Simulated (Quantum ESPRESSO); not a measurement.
**GdMg3: which magnetic order is lowest**

Does GdMg3 prefer parallel or opposed moments, or none?

Calculated with Quantum ESPRESSO 7.5; PBE with U = 3.6 eV on Gd f (atomic projectors); plane waves with SSSP 1.3 efficiency PBE potentials, no spin-orbit coupling.

## 1. The starting structure

The structure is cubic, space group Fm-3m (No. 225). Conventional cell: a = 7.310 Å, b = 7.310 Å, c = 7.310 Å, α = 90.00°, β = 90.00°, γ = 90.00°. Gd has 8 Mg at 3.17 Å nearest. Mg has 8 Mg at 3.17 Å nearest. Nearest to Mg lie 4 Gd at 3.17 Å and 4 Mg at 3.17 Å. Farther neighbours are not listed.

The cell comes from the Crystallography Open Database.

## 2. Run 1 (ferro +)

The signs are those of the starting moments on the seeded atoms, the atoms that are given a moment.

File pw.in:

```
&CONTROL
  calculation = 'scf'
  prefix = 'pwscf'
  outdir = './tmp'
  pseudo_dir = './pseudo'
  disk_io = 'nowf'
/
&SYSTEM
  ibrav = 0
  nat = 4
  ntyp = 2
  ecutwfc = 50
  ecutrho = 400
  nbnd = 23
  occupations = 'smearing'
  smearing = 'fd'
  degauss = 0.00999582
  nspin = 2
  starting_magnetization(1) = 0.3889
  starting_magnetization(2) = 0
/
&ELECTRONS
  conv_thr = 8d-09
  electron_maxstep = 150
  mixing_beta = 0.3
/
ATOMIC_SPECIES
Gd    157.2500 Gd.paw.z_18.atompaw.wentzcovitch.v1.2.upf
Mg     24.3050 Mg.pbe-n-kjpaw_psl.0.3.0.UPF
CELL_PARAMETERS bohr
   0.0000000000    6.9069489855    6.9069489855
   6.9069489855    0.0000000000    6.9069489855
   6.9069489855    6.9069489855    0.0000000000
ATOMIC_POSITIONS crystal
Gd      0.0000000000    0.0000000000    0.0000000000
Mg      0.5000000000    0.5000000000    0.5000000000
Mg      0.2500000000    0.2500000000    0.2500000000
Mg      0.7500000000    0.7500000000    0.7500000000
K_POINTS automatic
6 6 6 0 0 0
HUBBARD {atomic}
U Gd-4f 3.6000
```

Started as:

```
$ OMP_NUM_THREADS=1 mpirun -n 4 pw.x -nk 4 -in pw.in > pw.out
```

The program printed:

```text
Program PWSCF v.7.5 starts

     file Gd.paw.z_18.atompaw.wentzcovitch.v1.2.upf: wavefunction(s)  6S 0P 5D 0D 4F 0F renormalized
     file Mg.pbe-n-kjpaw_psl.0.3.0.UPF: wavefunction(s)  3S renormalized
     Message from routine setup:
     using ibrav=0 with symmetry is DISCOURAGED, use correct ibrav instead

     K-points division:     npool     =       4
     Subspace diagonalization in iterative solution of the eigenvalue problem:

     G-vector sticks info
     --------------------
     sticks:   dense  smooth     PW     G-vecs:    dense   smooth      PW
     Sum        2635    1303    379                89115    31283    4957

     Using Slab Decomposition

     bravais-lattice index     =            0
     lattice parameter (alat)  =       9.7679  a.u.
     unit-cell volume          =     659.0050 (a.u.)^3
     number of atoms/cell      =            4
     number of atomic types    =            2
     number of electrons       =        24.00
     number of Kohn-Sham states=           23
     kinetic-energy cutoff     =      50.0000  Ry
     charge density cutoff     =     400.0000  Ry
     scf convergence threshold =      8.0E-09
     mixing beta               =       0.3000
     number of iterations used =            8  plain     mixing
     Exchange-correlation= SLA  PW   PBX  PBC
                           (   1   4   3   4   0   0   0)
     Hubbard projectors: atomic
     Hubbard parameters of DFT+U (Dudarev formulation) in eV:
     U(Gd-4f) =  3.6000

     Internal variables: lda_plus_u =T, lda_plus_u_kind = 0

     Internal variables: orbital_resolved =F, hub_pot_fix =F, apply_U = F

     celldm(1)=   9.767901  celldm(2)=   0.000000  celldm(3)=   0.000000
     celldm(4)=   0.000000  celldm(5)=   0.000000  celldm(6)=   0.000000

     crystal axes: (cart. coord. in units of alat)
               a(1) = (   0.000000   0.707107   0.707107 )
               a(2) = (   0.707107   0.000000   0.707107 )
               a(3) = (   0.707107   0.707107   0.000000 )

     reciprocal axes: (cart. coord. in units 2 pi/alat)
               b(1) = ( -0.707107  0.707107  0.707107 )
               b(2) = (  0.707107 -0.707107  0.707107 )
               b(3) = (  0.707107  0.707107 -0.707107 )

     PseudoPot. # 1 for Gd read from file:
     Gd.paw.z_18.atompaw.wentzcovitch.v1.2.upf
     Pseudo is Projector augmented-wave + core cor, Zval = 18.0
     Generated using ATOMPAW code
     Shape of augmentation charge: BESSEL
     Using radial grid of 1110 points,  8 beta functions with:
                l(1) =   0
                l(2) =   0
                l(3) =   1
                l(4) =   1
                l(5) =   2
                l(6) =   2
                l(7) =   3
                l(8) =   3
     Q(r) pseudized with 0 coefficients

     PseudoPot. # 2 for Mg read from file:
     Mg.pbe-n-kjpaw_psl.0.3.0.UPF
     Pseudo is Projector augmented-wave + core cor, Zval =  2.0
     Generated using "atomic" code by A. Dal Corso  v.5.0.99 svn rev. 10869
     Shape of augmentation charge: PSQ
     Using radial grid of 1129 points,  4 beta functions with:
                l(1) =   0
                l(2) =   0
                l(3) =   1
                l(4) =   1
     Q(r) pseudized with 0 coefficients

     atomic species   valence    mass     pseudopotential
     Gd               18.00   157.25000     Gd( 1.00)
     Mg                2.00    24.30500     Mg( 1.00)

     Starting magnetic structure
     atomic species   magnetization
     Gd              0.389
     Mg              0.000

     48 Sym. Ops., with inversion, found

   Cartesian axes

     site n.     atom                  positions (alat units)
         1        Gd     tau(   1) = (   0.0000000   0.0000000   0.0000000  )
         2        Mg     tau(   2) = (   0.7071068   0.7071068   0.7071068  )
         3        Mg     tau(   3) = (   0.3535534   0.3535534   0.3535534  )
         4        Mg     tau(   4) = (   1.0606602   1.0606602   1.0606602  )

     number of k points=    16  Fermi-Dirac smearing, width (Ry)=  0.0100
                       cart. coord. in units 2pi/alat
        k(    1) = (   0.0000000   0.0000000   0.0000000), wk =   0.0046296
        k(    2) = (   0.1178511   0.1178511  -0.1178511), wk =   0.0370370
        k(    3) = (   0.2357023   0.2357023  -0.2357023), wk =   0.0370370
        k(    4) = (  -0.3535534  -0.3535534   0.3535534), wk =   0.0185185
        k(    5) = (   0.2357023   0.0000000  -0.0000000), wk =   0.0277778
        [... 11 further k-points ...]

     Dense  grid:    89115 G-vectors     FFT dimensions: (  64,  64,  64)

     Smooth grid:    31283 G-vectors     FFT dimensions: (  45,  45,  45)

     Generating pointlists ...
     new r_m :   0.2526 (alat units)  2.4674 (a.u.) for type    1
     new r_m :   0.2526 (alat units)  2.4674 (a.u.) for type    2

     Initial potential from superposition of free atoms

     starting charge      23.9921, renormalised to      24.0000

     STARTING HUBBARD OCCUPATIONS:

     =================== HUBBARD OCCUPATIONS ===================
     ------------------------ ATOM    1 ------------------------
     Tr[ns(  1)] (up, down, total) =   7.00000  0.00000  7.00000
     Atomic magnetic moment for atom   1 =   7.00000
     [... lines left out ...]
     Number of occupied Hubbard levels =    7.0000

     Atomic wfc used for Hubbard projectors are NOT orthogonalized

     Starting wfcs are   44 randomized atomic wfcs
     Checking if some PAW data can be deallocated...

     Self-consistent Calculation

     iteration #  1     ecut=    50.00 Ry     beta= 0.30
     Davidson diagonalization with overlap
     ethr =  1.00E-02,  avg # of iterations =  3.5

     =================== HUBBARD OCCUPATIONS ===================
     ------------------------ ATOM    1 ------------------------
     Tr[ns(  1)] (up, down, total) =   7.01040  0.57476  7.58516
     Atomic magnetic moment for atom   1 =   6.43564
     [... lines left out ...]
     Number of occupied Hubbard levels =    7.5852

     total energy              =    -784.62857503 Ry
     estimated scf accuracy    <       0.34799318 Ry

     total magnetization       =     7.38 Bohr mag/cell
     absolute magnetization    =     7.41 Bohr mag/cell

     iteration #  2     ecut=    50.00 Ry     beta= 0.30
     Davidson diagonalization with overlap
     ethr =  1.45E-03,  avg # of iterations =  3.0

     total energy              =    -784.77954023 Ry
     estimated scf accuracy    <       0.26007996 Ry

     total magnetization       =     7.54 Bohr mag/cell
     absolute magnetization    =     7.63 Bohr mag/cell

     iteration #  3     ecut=    50.00 Ry     beta= 0.30
     Davidson diagonalization with overlap
     ethr =  1.08E-03,  avg # of iterations =  1.1

     total energy              =    -784.82687340 Ry
     estimated scf accuracy    <       0.13737545 Ry

     total magnetization       =     7.57 Bohr mag/cell
     absolute magnetization    =     7.67 Bohr mag/cell

     [... further iterations left out ...]

     iteration # 20     ecut=    50.00 Ry     beta= 0.30
     Davidson diagonalization with overlap
     ethr =  4.31E-10,  avg # of iterations =  3.7

     total energy              =    -784.87498308 Ry
     estimated scf accuracy    <       0.00000006 Ry

     total magnetization       =     7.31 Bohr mag/cell
     absolute magnetization    =     7.44 Bohr mag/cell

     iteration # 21     ecut=    50.00 Ry     beta= 0.30
     Davidson diagonalization with overlap
     ethr =  2.30E-10,  avg # of iterations =  3.6

     total energy              =    -784.87498315 Ry
     estimated scf accuracy    <       0.00000002 Ry

     total magnetization       =     7.31 Bohr mag/cell
     absolute magnetization    =     7.44 Bohr mag/cell

     iteration # 22     ecut=    50.00 Ry     beta= 0.30
     Davidson diagonalization with overlap
     ethr =  9.90E-11,  avg # of iterations =  3.3

     total energy              =    -784.87498313 Ry
     estimated scf accuracy    <       0.00000002 Ry

     total magnetization       =     7.31 Bohr mag/cell
     absolute magnetization    =     7.44 Bohr mag/cell

     iteration # 23     ecut=    50.00 Ry     beta= 0.30
     Davidson diagonalization with overlap
     ethr =  9.03E-11,  avg # of iterations =  2.9

     Magnetic moment per site  (integrated on atomic sphere of radius R)
     atom   1 (R=0.253)  charge= 15.8424  magn=  7.1713
     atom   2 (R=0.253)  charge=  1.0480  magn= -0.0307
     atom   3 (R=0.253)  charge=  1.1440  magn=  0.0096
     atom   4 (R=0.253)  charge=  1.1440  magn=  0.0096

     End of self-consistent calculation

     =================== HUBBARD OCCUPATIONS ===================
     ------------------------ ATOM    1 ------------------------
     Tr[ns(  1)] (up, down, total) =   7.01101  0.02026  7.03127
     Atomic magnetic moment for atom   1 =   6.99075
     [... lines left out ...]
     Number of occupied Hubbard levels =    7.0313

     [... lines left out ...]
     the Fermi energy is     6.6706 ev

!    total energy              =    -784.87498315 Ry
     total all-electron energy =     -1886.037609 Ry
     estimated scf accuracy    <          4.2E-09 Ry
     smearing contrib. (-TS)   =      -0.00838964 Ry
     internal energy E=F+TS    =    -784.86659351 Ry

     The total energy is F=E-TS. E is the sum of the following terms:
     one-electron contribution =    -160.78415182 Ry
     hartree contribution      =      90.94238804 Ry
     xc contribution           =     -28.42359483 Ry
     ewald contribution        =    -127.11850389 Ry
     Hubbard energy            =       0.00121155 Ry
     one-center paw contrib.   =    -559.48394256 Ry

     total magnetization       =     7.31 Bohr mag/cell
     absolute magnetization    =     7.44 Bohr mag/cell

     convergence has been achieved in  23 iterations

=------------------------------------------------------------------------------=
   JOB DONE.
=------------------------------------------------------------------------------=
```

The job ended after 88 s (4 MPI ranks of Intel Xeon 6975P-C (Granite Rapids), shared host; peak memory 1.3 GiB).

Spin moment in the atom's sphere by atom:

| atom | spin moment in the atom's sphere (μB) |
| --- | --- |
| Gd1 | 7.17 |
| Mg2 | -0.03 |
| Mg3 | 0.01 |
| Mg4 | 0.01 |

This step gave:

```yaml
smearing_term_ts: 0.1141 eV
magnetization: 7.315 μB
absolute_magnetization: 7.437 μB
final_state: ferromagnetic
```

[end of part 1 of 3]

[Logs and program files are shortened in this print: banners, set-up blocks, solver, clock and traceback lines can be left out without a mark of their own.]

[Logs are printed without paths, hosts, clocks, repeated set-up lines and the standing remarks that a program may print on its own settings, such as how far it seeks lower states.]

[Hosts, paths, dates, database ids (printed as entryN), source tags and the programs' standing remarks are cut or masked in the printed files.]

[Where a cell is said to come from a database of computed structures, the database is the Materials Project.]
